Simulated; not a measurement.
# The substitutional impurity Hf_Al in Al2O3 (R-3c) at charge −1, part 2 of 2

Aim: the structure, spin and electronic states of Hf_Al in Al2O3 (R-3c) with charge −1. The model is a cell of 80 host atoms with 1 Al taken out and 1 Hf put in.

Plane-wave PAW DFT, PBEsol; relaxation and single points of a defect supercell at fixed charge in a uniform background.

So far: The starting structure; Relaxation, PBEsol.

## 3. Levels and charges at this geometry

Level of this step: plane-wave PAW DFT, PBEsol; single point of a charged defect supercell on the structure relaxed with PBEsol; PAW set soft_1.

The relaxed structure is kept and the sampling changed to a 2×2×2 shifted mesh. This run also reports how far each state near the gap is spread.

The sampling is now a 2×2×2 shifted mesh.

Input file qm1.point/input.yaml:

```yaml
crystal:
  checkpoint: "../qm1.relax.run"
  host: checkpoint
total_charge: -1
basis:
  ecutwfc: 420
  xc_grid: 2
hamiltonian:
  xc: pbesol
  pseudopotentials: { kind: paw, paw: { folder: soft_1 }, xc_functional: pbe }
kpoints:
  mp_grid: { grid: [2, 2, 2], shift: [0.5, 0.5, 0.5] }
scf:
  occupations: { method: fermi_dirac, width: 0.01 }
  max_iter: 100
output:
  forces: true
  eigenvalues: true
  charged_corrections:
    epsilon: [3.29, 3.29, 3.26]
    static_epsilon: [9.66, 9.66, 11.75]
    defect_position: [0.426023, 0.426023, 0.426023]
  eigenstates: { localisation: true }
  populations: true
  band_densities: [{ bands: [v1, v1] }, { bands: [c1, c1] }]
  write_density: true
  write_potential: true
  volumetric_format: npy
  elf: true
checkpoint:
  read: "../qm1.relax.run"
  write: "../qm1.point.run"
  compress: false
  write_wavefunctions: false
  write_every: 100000
```

The run is started by

```bash
$ dft run input.yaml --threads 4 --pin off --max-ram 7536MiB --backend cpu --events-out ev --progress --plain --runs-dir out
```

Numbers of over 12 decimals in the logs are rounded to 6 here.

What it wrote:

```text
[...]
Warning: the atoms were moved onto the symmetric positions of the space group found under crystal.symmetry.tolerance 1.0e-5 (fractional; [...]
Warning: checkpoint.read: the run can stay near the saved state's solution: 70 site(s) moved relative to the saved geometry (max |Δs| = 7.847e-6 fractional); [...]
crystal.checkpoint: the structure is that of <dir>, a `relax` run, at its step 12: its result, under pbesol at a charge of -1 e; 80 atoms read, 0 with a starting moment; crystal.structure_sha256 for this input is
[...]
Crystal: 80 atoms, lattice volume = 684.717 Å³
Basis set: ecut = 420 eV, 13355 PW (Γ), exchange–correlation on 144×144×144 points (8 copies of the dense FFT grid, shifted against one another)
Bands: 284, of which v1, the nominal top of the filled ones, is band 204 counted from 1 (203 counted from 0)
Symmetry: 3 space group operations
[...]
k-points: 2 of 8 (time reversal used)
[...]
iter 1 solved again at ethr=2.02e-6 eV; its pass at ethr=3.10e-3 eV (dr2=8.25e-3 eV) is discarded
[...]
SCF iter   7: F=-58888.199564 eV  HF=-58888.199564 eV  |F-HF|=2.67e-8  |Δ(HF+E_count)|=   2.04e-9  Δρ=2.64e-6  dr2=3.62e-8  ethr=2.45e-11  ⟨swp⟩=14.5  Hψ=3652  notcnv=0
SCF 1 converged in 7 iterations: F = -58888.199564 eV  dr2 = 3.62e-8
[...]
SCF converged after 7 iterations
Free energy (F): -58888.199564 eV
[...]
Internal energy: -58888.199564 eV  (E = F + TS)
E sigma→0 (E₀):  -58888.199564 eV
Fermi energy:    13.513074 eV
[...]
--- Forces (eV/Å), atoms counted from 1 ---
  atom   1  Al     0.00000000     0.00000000     0.04814416
  atom   2  Hf    -0.00000000     0.00000000     0.13386547
  [... 15 atoms left out ...]
  atom  18  O      0.01301516    -0.02975326    -0.03847109
  [... 1 atom left out ...]
  atom  20  O     -0.06589405    -0.05400215    -0.03632421
  [... 4 atoms left out ...]
  atom  25  O     -0.03227466     0.00360517    -0.03847109
  atom  26  O     -0.01382021     0.08406700    -0.03632421
  [... 6 atoms left out ...]
  atom  33  Al     0.03778564     0.01831118     0.02631031
  [... 13 atoms left out ...]
  atom  47  O      0.01925950     0.02614809    -0.03847109
  [... 1 atom left out ...]
  atom  49  O      0.07971426    -0.03006485    -0.03632421
  [... 13 atoms left out ...]
  atom  63  Al    -0.00303487    -0.04187892     0.02631031
  [... 17 atoms left out ...]
  max |Σ_I F_I| component: 1.20e-4 eV/Å
[...]
F Makov-Payne    = n/a  (the rows are of the electrons' constant alone; dft place-levels tells what screens the charge)
[...]
--- Band table (eV) ---
[...]
--- Löwdin populations: 80 sites ---
  site symbol       q [e]
     0     Al      1.7764
     1     Hf     24.9699
  [... 15 atoms left out ...]
    17      O      6.7538
  [... 1 atom left out ...]
    19      O      6.6900
  [... 4 atoms left out ...]
    24      O      6.7538
    25      O      6.6900
  [... 6 atoms left out ...]
    32     Al      1.7622
  [... 13 atoms left out ...]
    46      O      6.7538
  [... 1 atom left out ...]
    48      O      6.6900
  [... 13 atoms left out ...]
    62     Al      1.7622
  [... 17 atoms left out ...]
  spilling = 0.007602 (of n_electrons = 408.000000)
--- Band densities, each state counted as filled ---
  window                                       electrons  max residual (eV)  cut levels
  bands: [v1, v1]                               2.000000             2.2e-9           0
  bands: [c1, c1]                               2.000000             1.3e-4           0
```

Elapsed: 32 s, on 4 threads of Arm Neoverse V2, shared host; peak memory 2.2 GiB; 2 min of CPU time.

Under PBEsol at a 2×2×2 shifted mesh the largest force component on this structure is 0.16 eV/Å, so it isn't at rest in these settings.

States next to the filling edge at the first k-point, on the run's own zero (eigenstates.tsv). The participation number counts the atoms that a state is spread over, of 80; bands count from 0.

| spin | band | energy (eV) | occupation | participation | largest share on | share |
| --- | --- | --- | --- | --- | --- | --- |
| both | 198 | 7.878 | 2.00 | 34.2 | O75 | 0.06 |
| both | 199 | 7.884 | 2.00 | 37.4 | O18 | 0.05 |
| both | 200 | 8.076 | 2.00 | 11.3 | O36 | 0.16 |
| both | 201 | 8.150 | 2.00 | 8.4 | O36 | 0.19 |
| both | 202 | 8.188 | 2.00 | 8.4 | O36 | 0.19 |
| both | 203 | 12.694 | 2.00 | 6.1 | Hf2 | 0.27 |
| both | 204 | 14.278 | 0.00 | 3.3 | Hf2 | 0.53 |
| both | 205 | 14.284 | 0.00 | 3.3 | Hf2 | 0.53 |
| both | 206 | 14.420 | 0.00 | 63.2 | Hf2 | 0.06 |
| both | 207 | 15.643 | 0.00 | 41.0 | Al73 | 0.11 |
| both | 208 | 16.216 | 0.00 | 11.8 | Al73 | 0.26 |

Under PBEsol at the first k-point of a 2×2×2 shifted mesh, the highest filled state is spread over 6 of 80 atoms, and the lowest empty one, 1.58 eV above it, is spread over 3 of 80 atoms.

Löwdin populations of the atoms near the centre, and their excess over far atoms of the same element, which can also hold differences between inequivalent host sites (the log counts sites from 0):

| atom | distance from the centre (Å) | electrons | excess |
| --- | --- | --- | --- |
| Hf2 | 0.27 | 24.970 | - |
| O25 | 2.03 | 6.754 | -0.030 |
| O47 | 2.04 | 6.754 | -0.030 |
| O18 | 2.04 | 6.754 | -0.030 |
| O26 | 2.09 | 6.690 | -0.094 |
| O20 | 2.10 | 6.690 | -0.094 |
| O49 | 2.10 | 6.690 | -0.094 |
| Al1 | 2.61 | 1.776 | 0.022 |

Smooth density of the highest filled band in the ac plane at fractional y = 0.426, through the centre, with atoms of Hf and O and Al within 0.45 Å of it.

Ten even steps from '_' (0.00 Å⁻³) to '@' (0.29 Å⁻³), each cell a mean:
```
__________________________________________________________
__________________________________________________________
__________________________________________________________
__________________________________________________________
__________________________________________________________
__________________________________________________________
____________________________....__________________________
____________..________________..__________________________
________________________......____________________________
________________________::====--..________________________
________________________::**####==::______________________
____________________..::..==@@@@##==..____________________
____________________..::--__==##**==::____________________
____________________==@@##--..::----::____________________
____________________::##@@--::..____..____________________
______________________..--::__..__________________________
__________________________________________________________
__________________________________________________________
__________________________________________________________
__________________________________________________________
__________________________________________________________
__________________________________________________________
__________________________________________________________
__________________________________________________________
```
Columns run along a (10.3 Å), rows up along c (10.3 Å). Atoms in or near the plane, at fractional coordinates: Hf at (0.44, 0.44), O at (0.03, 0.22), O at (0.28, 0.13), Al at (0.43, 0.92), O at (0.03, 0.73), O at (0.25, 0.65), Al at (0.92, 0.43), O at (0.53, 0.21), O at (0.78, 0.13), Al at (0.92, 0.93), O at (0.79, 0.63).

Smooth density of the lowest empty band in the ac plane at fractional y = 0.426, through the centre, with atoms of Hf and O and Al within 0.45 Å of it.

Ten steps, logarithmic in the rise over the least value, from '0' (0.00 Å⁻³) to '9' (0.35 Å⁻³), each cell a mean:
```
00000000000000000000000000000
00000000000000000000000000000
00000000000000000000000000000
00000110000000000000000000000
00000122100000000000000000000
00001233200000000000000000000
00001245410000100000000000000
00000256620110010000000000000
00000024412332100000000000000
00000012223555320000000000000
00000024666676531100000000000
00000014689888642110000000000
00000002579987654320000000000
00000000146778787542000000000
00000000002467799754200000000
00000000001356478765310000000
00000000000124336665421000000
00000000000001113444310000000
00000000000001211122100000000
00000000000001231000013200000
00000000000000122100012200000
00000000000000001100000000000
00000000000000000000000000000
00000000000000000000000000000
```
Columns run along a (10.3 Å), rows up along c (10.3 Å). Atoms in or near the plane, at fractional coordinates: Hf at (0.44, 0.44), O at (0.03, 0.22), O at (0.28, 0.13), Al at (0.43, 0.92), O at (0.03, 0.73), O at (0.25, 0.65), Al at (0.92, 0.43), O at (0.53, 0.21), O at (0.78, 0.13), Al at (0.92, 0.93), O at (0.79, 0.63).

ELF in the ac plane at fractional y = 0.426, through the centre, with atoms of Hf and O and Al within 0.45 Å of it. It is the smooth field of the valence electrons, not physical close to the nuclei.

Ten even steps from '_' (0.01) to '@' (0.85), each cell a mean:
```
::::..__..==**++--..________..::..____::++++==::________..
::--::..__==##%%**==::________::--..__::**%%##++--________
__..::..__::**%%%%**--..______..::::....==%%@@##++::______
..__________::++##**::..::--::__________..==####==....--::
++::______::::::::::....==####==..______....::--::..--**##
@@**::__::**%%##==....::**%%@@%%==..__..==++==::....++%%@@
%%@@**..--%%@@@@@@**....++%%@@@@%%==__::##@@@@%%++..==%%@@
@@@@@@==..##@@%%%%@@++..::++%%@@@@##::..**@@@@@@@@++..==%%
%%@@@@**..--##%%%%@@##::..::==##%%%%==__--%%@@##%%%%==..==
::==++==....--**%%%%++::::==++--====--....==%%@@@@@@**::__
______..______..::::::::::--%%%%++::....__..--**@@@@##--__
..______..::::..__..++%%##++++%%%%**::..........--++==::..
::::..__..++**++::..**@@@@@@##==++++--::--==--::__________
::--::....==##%%++::--%%@@@@@@++..::::..==****++--________
__::::..__::**%%%%==..==%%@@@@##::__....--**%%##++::______
......______::**##++....::==++++::______..==##%%++::..::::
++::________....::::....------..________....::==--..::++##
@@##::____::++++==....--##%%%%##==..__..==++==::....==##@@
%%@@##::__==%%@@@@##::::##@@%%@@%%==..::##@@@@%%==..==%%@@
@@@@@@**..==%%@@@@@@##::--%%@@%%@@%%--..##@@@@@@%%==..++@@
%%@@@@##::::**@@%%%%@@++..--##@@@@@@++..==%%%%%%@@##::..==
::++**++::__::**%%@@@@%%--__::++##**==....==%%@@@@@@++..__
____....______..==##@@%%==______......____..--**@@@@**::__
..______..::::....::==++--..__________..::......--++==....
```
Columns run along a (10.3 Å), rows up along c (10.3 Å). Atoms in or near the plane, at fractional coordinates: Hf at (0.44, 0.44), O at (0.03, 0.22), O at (0.28, 0.13), Al at (0.43, 0.92), O at (0.03, 0.73), O at (0.25, 0.65), Al at (0.92, 0.43), O at (0.53, 0.21), O at (0.78, 0.13), Al at (0.92, 0.93), O at (0.79, 0.63).

From the caveats of place-levels on the PBEsol run of this state at a 2×2×2 shifted mesh, each cut to its opening words:

- charge −1: its alignment with the host at atomic sites is doubtful: the mean over the far sites moves by -0.1820 eV from their farther parts to their nearer, more than [...]
- charge −1: its displacements don't fall off away from the defect: farther atoms stand 0.043 Å off the host's places

## 4. Outcome

| Item | Value |
| --- | --- |
| charge | −1 |
| total moment | none, the run has no spin polarisation |
| energy gained in the first finished relaxation of this state as set up | 4.08 eV, from the randomly displaced start |
| largest displacement from the ideal sites | 0.87 Å |
| neighbours of Hf2 | O 2.01, O 2.01, O 2.01, O 2.22, O 2.22, O 2.22 Å |
| correction by place-levels, image charge and alignment (PBEsol) | -0.38 eV |
| move of Hf2 off its site | 0.27 Å |
| highest filled state at the first k-point | spread over 6 of 80 atoms |
| lowest empty state at the first k-point | 1.58 eV above it, spread over 3 of 80 atoms |

At charge −1 the cell relaxes by 4.08 eV from its start (a figure that depends in part on that start) in its first finished relaxation; after the last one (PBEsol) atoms stand up to 0.87 Å from the ideal sites; at the first k-point the highest filled state is spread over 6 of 80 atoms and the lowest empty one lies 1.58 eV above it. place-levels (PBEsol) holds charge −1 at 0 μB, and puts (0/−1) at 5.96 eV above the valence top, with a gap of 6.04 eV. The energy fell by 4.083 eV from the randomly displaced start; against the sites as typed, Al73 ends farthest off, by 0.87 Å, once the mean shift is taken out. Against a neutral run at the same places, place-levels reads the difference in charge as narrow (0.85 Å where it is widest against the cell, wide from 1.36 Å); the carrier so read can be that of either run. What this leaves open: PBEsol makes the gap too small and tends to spread out bound carriers; spin–orbit coupling, which can matter with heavy atoms, is left out; force components of up to 0.16 eV/Å remain in a run at the final settings.

[Logs are printed without paths, hosts, clocks, repeated set-up lines and the standing remarks that a program may print on its own settings, such as how far it seeks lower states.]

[Hosts, paths, dates, database ids (printed as entryN), source tags and the programs' standing remarks are cut or masked in the printed files.]

[A defect's name tells the site on which it was built; relaxed atoms can leave that site.]

[For some hosts the program warned that the k-mesh of the response run may be too coarse for force constants and the static dielectric constant; such warnings are not shown here.]
